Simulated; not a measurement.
# Cost against accuracy in the optics of AsOF3 (model structure), part 2 of 2

Aim: to see which settings the spectrum of AsOF3 (model structure) depends on, and what each costs. The cell was made here by substitution or stacking, whether or not such a phase is known.

DFT, PBE, plane-wave PAW, default files, scalar-relativistic, independent-particle optical response without local fields.

So far. Step 4 (Spin-orbit coupling): The static polarisability stays at 0.745 Å, the least direct gap stays at 2.18 eV, the onset stays at 2.18 eV and the strongest peak hardly moves (9.588 to 9.582 eV), at 9.8 times the base run's time. Step 5 (Uniaxial strain, x +2.0 %): The static polarisability goes from 0.745 to 0.779 Å, the least direct gap goes from 2.18 to 2.11 eV, the onset goes from 2.18 to 2.11 eV and the strongest peak goes from 9.59 to 9.05 eV, at about the same cost.

## (7) Line width, 0.2 eV

The broadening is typed; it stands in for lifetimes and for the finite mesh, and it sets peak heights.

input.yaml

```yaml
crystal:
  lattice:
    - [3.9008276389, 0.0, 0.0]
    - [3.9008276389, 3.4868535161, 0.0]
    - [0.0, 0.0, 18.45]
  atoms:
    - { symbol: As, position: [0.0, 0.0, 0.5] }
    - { symbol: F, position: [0.0, 0.0, 0.5934974885] }
    - { symbol: F, position: [0.5, 0.0, 0.5] }
    - { symbol: F, position: [0.0, 0.0, 0.4065025115] }
    - { symbol: O, position: [0.5, 0.5, 0.5] }
kpoints:
  mp_grid: { grid: [10, 10, 1] }
scf:
  occupations: { method: fixed }
hamiltonian:
  xc: pbe
  pseudopotentials: { kind: paw }
output:
  optics:
    e_range: [0, 20]
    de: 0.05
    sigma: 0.2
    nscf_kmesh: { grid: [14, 14, 1] }
    bands: { spectra_wanted_up_to: 20 }
```

The run is started by

```bash
dft run input.yaml --threads 4 --pin off --max-ram 8192MiB --backend cpu --events-out ev --progress --plain --runs-dir out
```

Numbers of over 12 decimals in the logs are rounded to 6 here.

The log of the run:

```text
[...]
Crystal: 5 atoms, lattice volume = 250.950 Å³
Basis set: ecut = 420 eV, 4931 PW (Γ)
Bands: 26, of which v1, the nominal top of the filled ones, is band 21 counted from 1 (20 counted from 0)
[...]
k-points: 36 of 100
[...]
SCF 1 converged in 10 iterations: F = -7845.807447 eV  dr2 = 8.33e-12
[...]
SCF converged after 10 iterations
Free energy (F): -7845.807447 eV
[...]
Fermi energy:    -5.960050 eV
[...]
(head of the table of spectra)
# eps_inf(xx yy zz) = 1.507799 1.583249 1.486449
# eps_inf_bands = all
# eps_inf_summed_bands(xx yy zz) = 1.475473 1.552379 1.454580
# eps_inf_completed(xx yy zz) = 1.507799 1.583249 1.486449
# k_sum = mesh_cells
# eps2_relative_error = 0.0005
# eps_inf_relative_error = 0.0048
# f_sum_n_eff(xx yy zz) = 15.330348 15.677930 15.704934 of n_electrons = 42.000000
# f_sum_n_eff_momentum_only(xx yy zz) = 14.519402 14.842529 14.966511
# n_bands = 81
# n_bands_set_by = photon_energy
# valid_up_to_ev = 26.231878
# evaluated_top_ev = 69.000000
# all_electron_strengths = true
# band_completion = completed
# lanczos_steps = 7
# wanted_up_to_ev = 20.000000
# change_inside_cells = 0.0006 (estimated)
```

It took 20 s on 4 threads of AMD EPYC 9R45, shared host; peak memory 1.7 GiB.

This step gave:

```
static polarisability along x                         : 0.7456 Å
onset (0.5 % absorbance, or the direct gap if higher) : 2.211 eV
strongest absorbance peak                             : 9.533 eV
peak absorbance                                       : 9.537 %
least direct gap on the mesh                          : 2.179 eV
bands summed                                          : 81
spectra valid up to                                   : 26.23 eV
program's estimate of the k-sum error in Im epsilon   : 0.05 %
electrons in the f-sum                                : 15.33
```

The absorbance of the free sheet, E ∥ x has structure finer than the step of the table below, so its rows give means over 0.5 eV, whole bins alone (the curve runs from 0 to 20 eV). Peaks (eV: height): base run 7.60: 9.13, 9.60: 11.2, 10.90: 6.76, 11.80: 7.48, 17.95: 10.6, 19.20: 8.93, 19.50: 9.26; line width, 0.2 eV 7.60: 4.98, 9.55: 9.52, 18.00: 7.59, 19.45: 8.43.

The runs together, line E ∥ x. Table of absorbance of the free sheet, E ∥ x by photon energy; means over each step:

| photon energy (eV) | base run (%) | line width, 0.2 eV (%) |
| --- | --- | --- |
| 1.5 | 0 | 8.2e-5 |
| 2.0 | 0.137 | 0.169 |
| 2.5 | 0.701 | 0.652 |
| 3.0 | 0.406 | 0.415 |
| 3.5 | 0.429 | 0.472 |
| 4.0 | 1.10 | 1.06 |
| 4.5 | 0.988 | 0.997 |
| 5.0 | 0.935 | 0.932 |
| 5.5 | 0.829 | 0.821 |
| 6.0 | 0.611 | 0.622 |
| 6.5 | 0.592 | 0.600 |
| 7.0 | 0.832 | 0.905 |
| 7.5 | 4.08 | 3.63 |
| 8.0 | 0.929 | 1.39 |
| 8.5 | 0.393 | 0.415 |
| 9.0 | 1.98 | 2.36 |
| 9.5 | 9.10 | 8.50 |
| 10.0 | 5.73 | 6.06 |
| 10.5 | 5.84 | 5.86 |
| 11.0 | 5.84 | 5.79 |
| 11.5 | 5.51 | 5.54 |
| 12.0 | 5.14 | 5.06 |
| 12.5 | 3.42 | 3.48 |
| 13.0 | 3.08 | 3.13 |
| 13.5 | 3.05 | 3.05 |
| 14.0 | 3.24 | 3.21 |
| 14.5 | 3.07 | 3.08 |
| 15.0 | 3.27 | 3.20 |
| 15.5 | 3.38 | 3.42 |
| 16.0 | 3.67 | 3.78 |
| 16.5 | 4.06 | 4.03 |
| 17.0 | 4.02 | 3.93 |
| 17.5 | 3.70 | 4.01 |
| 18.0 | 7.16 | 6.89 |
| 18.5 | 6.36 | 6.52 |
| 19.0 | 7.84 | 7.72 |
| 19.5 | 8.23 | 7.99 |

The static polarisability hardly moves (0.7450 to 0.7456 Å), the least direct gap stays at 2.18 eV, the onset goes from 2.18 to 2.21 eV and the strongest peak goes from 9.59 to 9.53 eV, at about the same cost.

## (8) Functional LDA

The cell stays as it is, so only the potential changes with the functional.

This step: DFT, LDA, plane-wave PAW, default files, scalar-relativistic, independent-particle optical response without local fields.

Changes to input.yaml since step 7:

```diff
@@ -16,3 +16,3 @@
 hamiltonian:
-  xc: pbe
+  xc: lda
   pseudopotentials: { kind: paw }
@@ -22,3 +22,3 @@
     de: 0.05
-    sigma: 0.2
+    sigma: 0.05
     nscf_kmesh: { grid: [14, 14, 1] }
```

The log of the run:

```text
[...]
Crystal: 5 atoms, lattice volume = 250.950 Å³
Basis set: ecut = 420 eV, 4931 PW (Γ)
Bands: 26, of which v1, the nominal top of the filled ones, is band 21 counted from 1 (20 counted from 0)
[...]
k-points: 36 of 100
[...]
SCF 1 converged in 11 iterations: F = -7707.240632 eV  dr2 = 6.71e-13
[...]
SCF converged after 11 iterations
Free energy (F): -7707.240632 eV
[...]
Fermi energy:    -6.255200 eV
[...]
(head of the table of spectra)
# eps_inf(xx yy zz) = 1.525919 1.601303 1.499275
# eps_inf_bands = all
# eps_inf_summed_bands(xx yy zz) = 1.492867 1.569670 1.466489
# eps_inf_completed(xx yy zz) = 1.525919 1.601303 1.499275
# k_sum = mesh_cells
# eps2_relative_error = 0.0023
# eps_inf_relative_error = 0.0044
# f_sum_n_eff(xx yy zz) = 15.260820 15.596048 15.607984 of n_electrons = 42.000000
# f_sum_n_eff_momentum_only(xx yy zz) = 14.573720 14.869980 15.001856
# n_bands = 78
# n_bands_set_by = photon_energy
# valid_up_to_ev = 26.290663
# evaluated_top_ev = 67.050000
# all_electron_strengths = true
# band_completion = completed
# lanczos_steps = 8
# wanted_up_to_ev = 20.000000
# change_inside_cells = 0.0006 (estimated)
```

It took 22 s on 4 threads; peak memory 1.7 GiB; 85 s of CPU time.

Read-outs, printed or worked out from the files:

| Quantity | Value |
| --- | --- |
| static polarisability along x | 0.7722 Å |
| onset (0.5 % absorbance, or the direct gap if higher) | 2.088 eV |
| strongest absorbance peak | 9.478 eV |
| peak absorbance | 11.71 % |
| least direct gap on the mesh | 2.088 eV |
| bands summed | 78 |
| spectra valid up to | 26.29 eV |
| program's estimate of the k-sum error in Im epsilon | 0.23 % |
| electrons in the f-sum | 15.26 |

The absorbance of the free sheet, E ∥ x has structure finer than the step of the table below, so its rows give means over 1 eV, whole bins alone (the curve runs from 0 to 20 eV). Peaks (eV: height): base run 7.6: 9.13, 9.6: 11.2, 10.9: 6.76, 11.8: 7.48, 17.9: 10.6, 19.2: 8.93, 19.5: 9.26; functional LDA 7.5: 8.21, 9.5: 11.5, 11.7: 7.74, 15.6: 4.88, 17.6: 9.57, 18.1: 8.74, 19.3: 9.52.

The runs together, line E ∥ x. Table of absorbance of the free sheet, E ∥ x by photon energy; means over each step:

| photon energy (eV) | base run (%) | functional LDA (%) |
| --- | --- | --- |
| 1 | 0 | 0 |
| 2 | 0.269 | 0.326 |
| 3 | 0.424 | 0.377 |
| 4 | 0.946 | 1.04 |
| 5 | 0.927 | 0.925 |
| 6 | 0.647 | 0.619 |
| 7 | 1.06 | 1.74 |
| 8 | 2.12 | 1.43 |
| 9 | 3.24 | 4.33 |
| 10 | 6.73 | 6.41 |
| 11 | 5.63 | 5.64 |
| 12 | 4.90 | 5.08 |
| 13 | 3.18 | 2.86 |
| 14 | 3.14 | 3.27 |
| 15 | 3.16 | 3.41 |
| 16 | 3.91 | 3.87 |
| 17 | 3.81 | 4.27 |
| 18 | 6.07 | 6.77 |
| 19 | 7.64 | 7.74 |

The static polarisability goes from 0.745 to 0.772 Å, the least direct gap goes from 2.18 to 2.09 eV, the onset goes from 2.18 to 2.09 eV and the strongest peak goes from 9.59 to 9.48 eV, at about the same cost.

## (9) The ladder

Missteps, static runs and runs along another axis are left out of this table.

Times are for 4 threads of AMD EPYC 9R45, shared host. Results by setting:

| no. | run | static polarisability along x (Å) | onset (0.5 % absorbance, or the direct gap if higher) (eV) | strongest absorbance peak (eV) | least direct gap on the mesh (eV) | time | memory (GiB) |
| --- | --- | --- | --- | --- | --- | --- | --- |
| 1 | spectrum | 0.7450 | 2.180 | 9.588 | 2.179 | 22 s | 1.7 |
| 2 | spin-orbit coupling | 0.7452 | 2.181 | 9.582 | 2.175 | 3.5 min | 4.8 |
| 3 | uniaxial strain, x +2.0 % | 0.7789 | 2.107 | 9.054 | 2.107 | 22 s | 1.7 |
| 4 | line width, 0.2 eV | 0.7456 | 2.211 | 9.533 | 2.179 | 20 s | 1.7 |
| 5 | functional LDA | 0.7722 | 2.088 | 9.478 | 2.088 | 22 s | 1.7 |

## (10) Results

* static polarisability along x: 0.745 Å
* onset (0.5 % absorbance, or the direct gap if higher): 2.18 eV
* strongest absorbance peak: 9.59 eV
* peak absorbance: 11.2 %

The static polarisability, missteps apart, moves most in “uniaxial strain, x +2.0 %” (+5 %) and “functional LDA” (+4 %). It changes by under 1 % in “line width, 0.2 eV” and “spin-orbit coupling”. In the base run the highest peak of the absorbance is 11.2 % of normally incident light, at 9.59 eV (E ∥ x, up to 20 eV). Across the runs of step 9 the static polarisability along x runs from 0.745 Å (spectrum) to 0.779 Å (uniaxial strain, x +2.0 %), while the wall time spans a factor of 11. Excitons and phonon-assisted transitions are missing, and so are local fields; PBE gaps are as a rule too small, which pulls the onset down and the polarisability up. In the base run ε includes the program's bounded estimate of what the bands above those summed add. In the base run the cell is 18.4 Å high, and the in-plane polarisability is (ε − 1) times that height over 4π; a run in another cell uses its own height.

[Logs are printed without paths, hosts, clocks, repeated set-up lines and the standing remarks that a program may print on its own settings, such as how far it seeks lower states.]

[Hosts, paths, dates, database ids (printed as entryN), source tags and the programs' standing remarks are cut or masked in the printed files.]
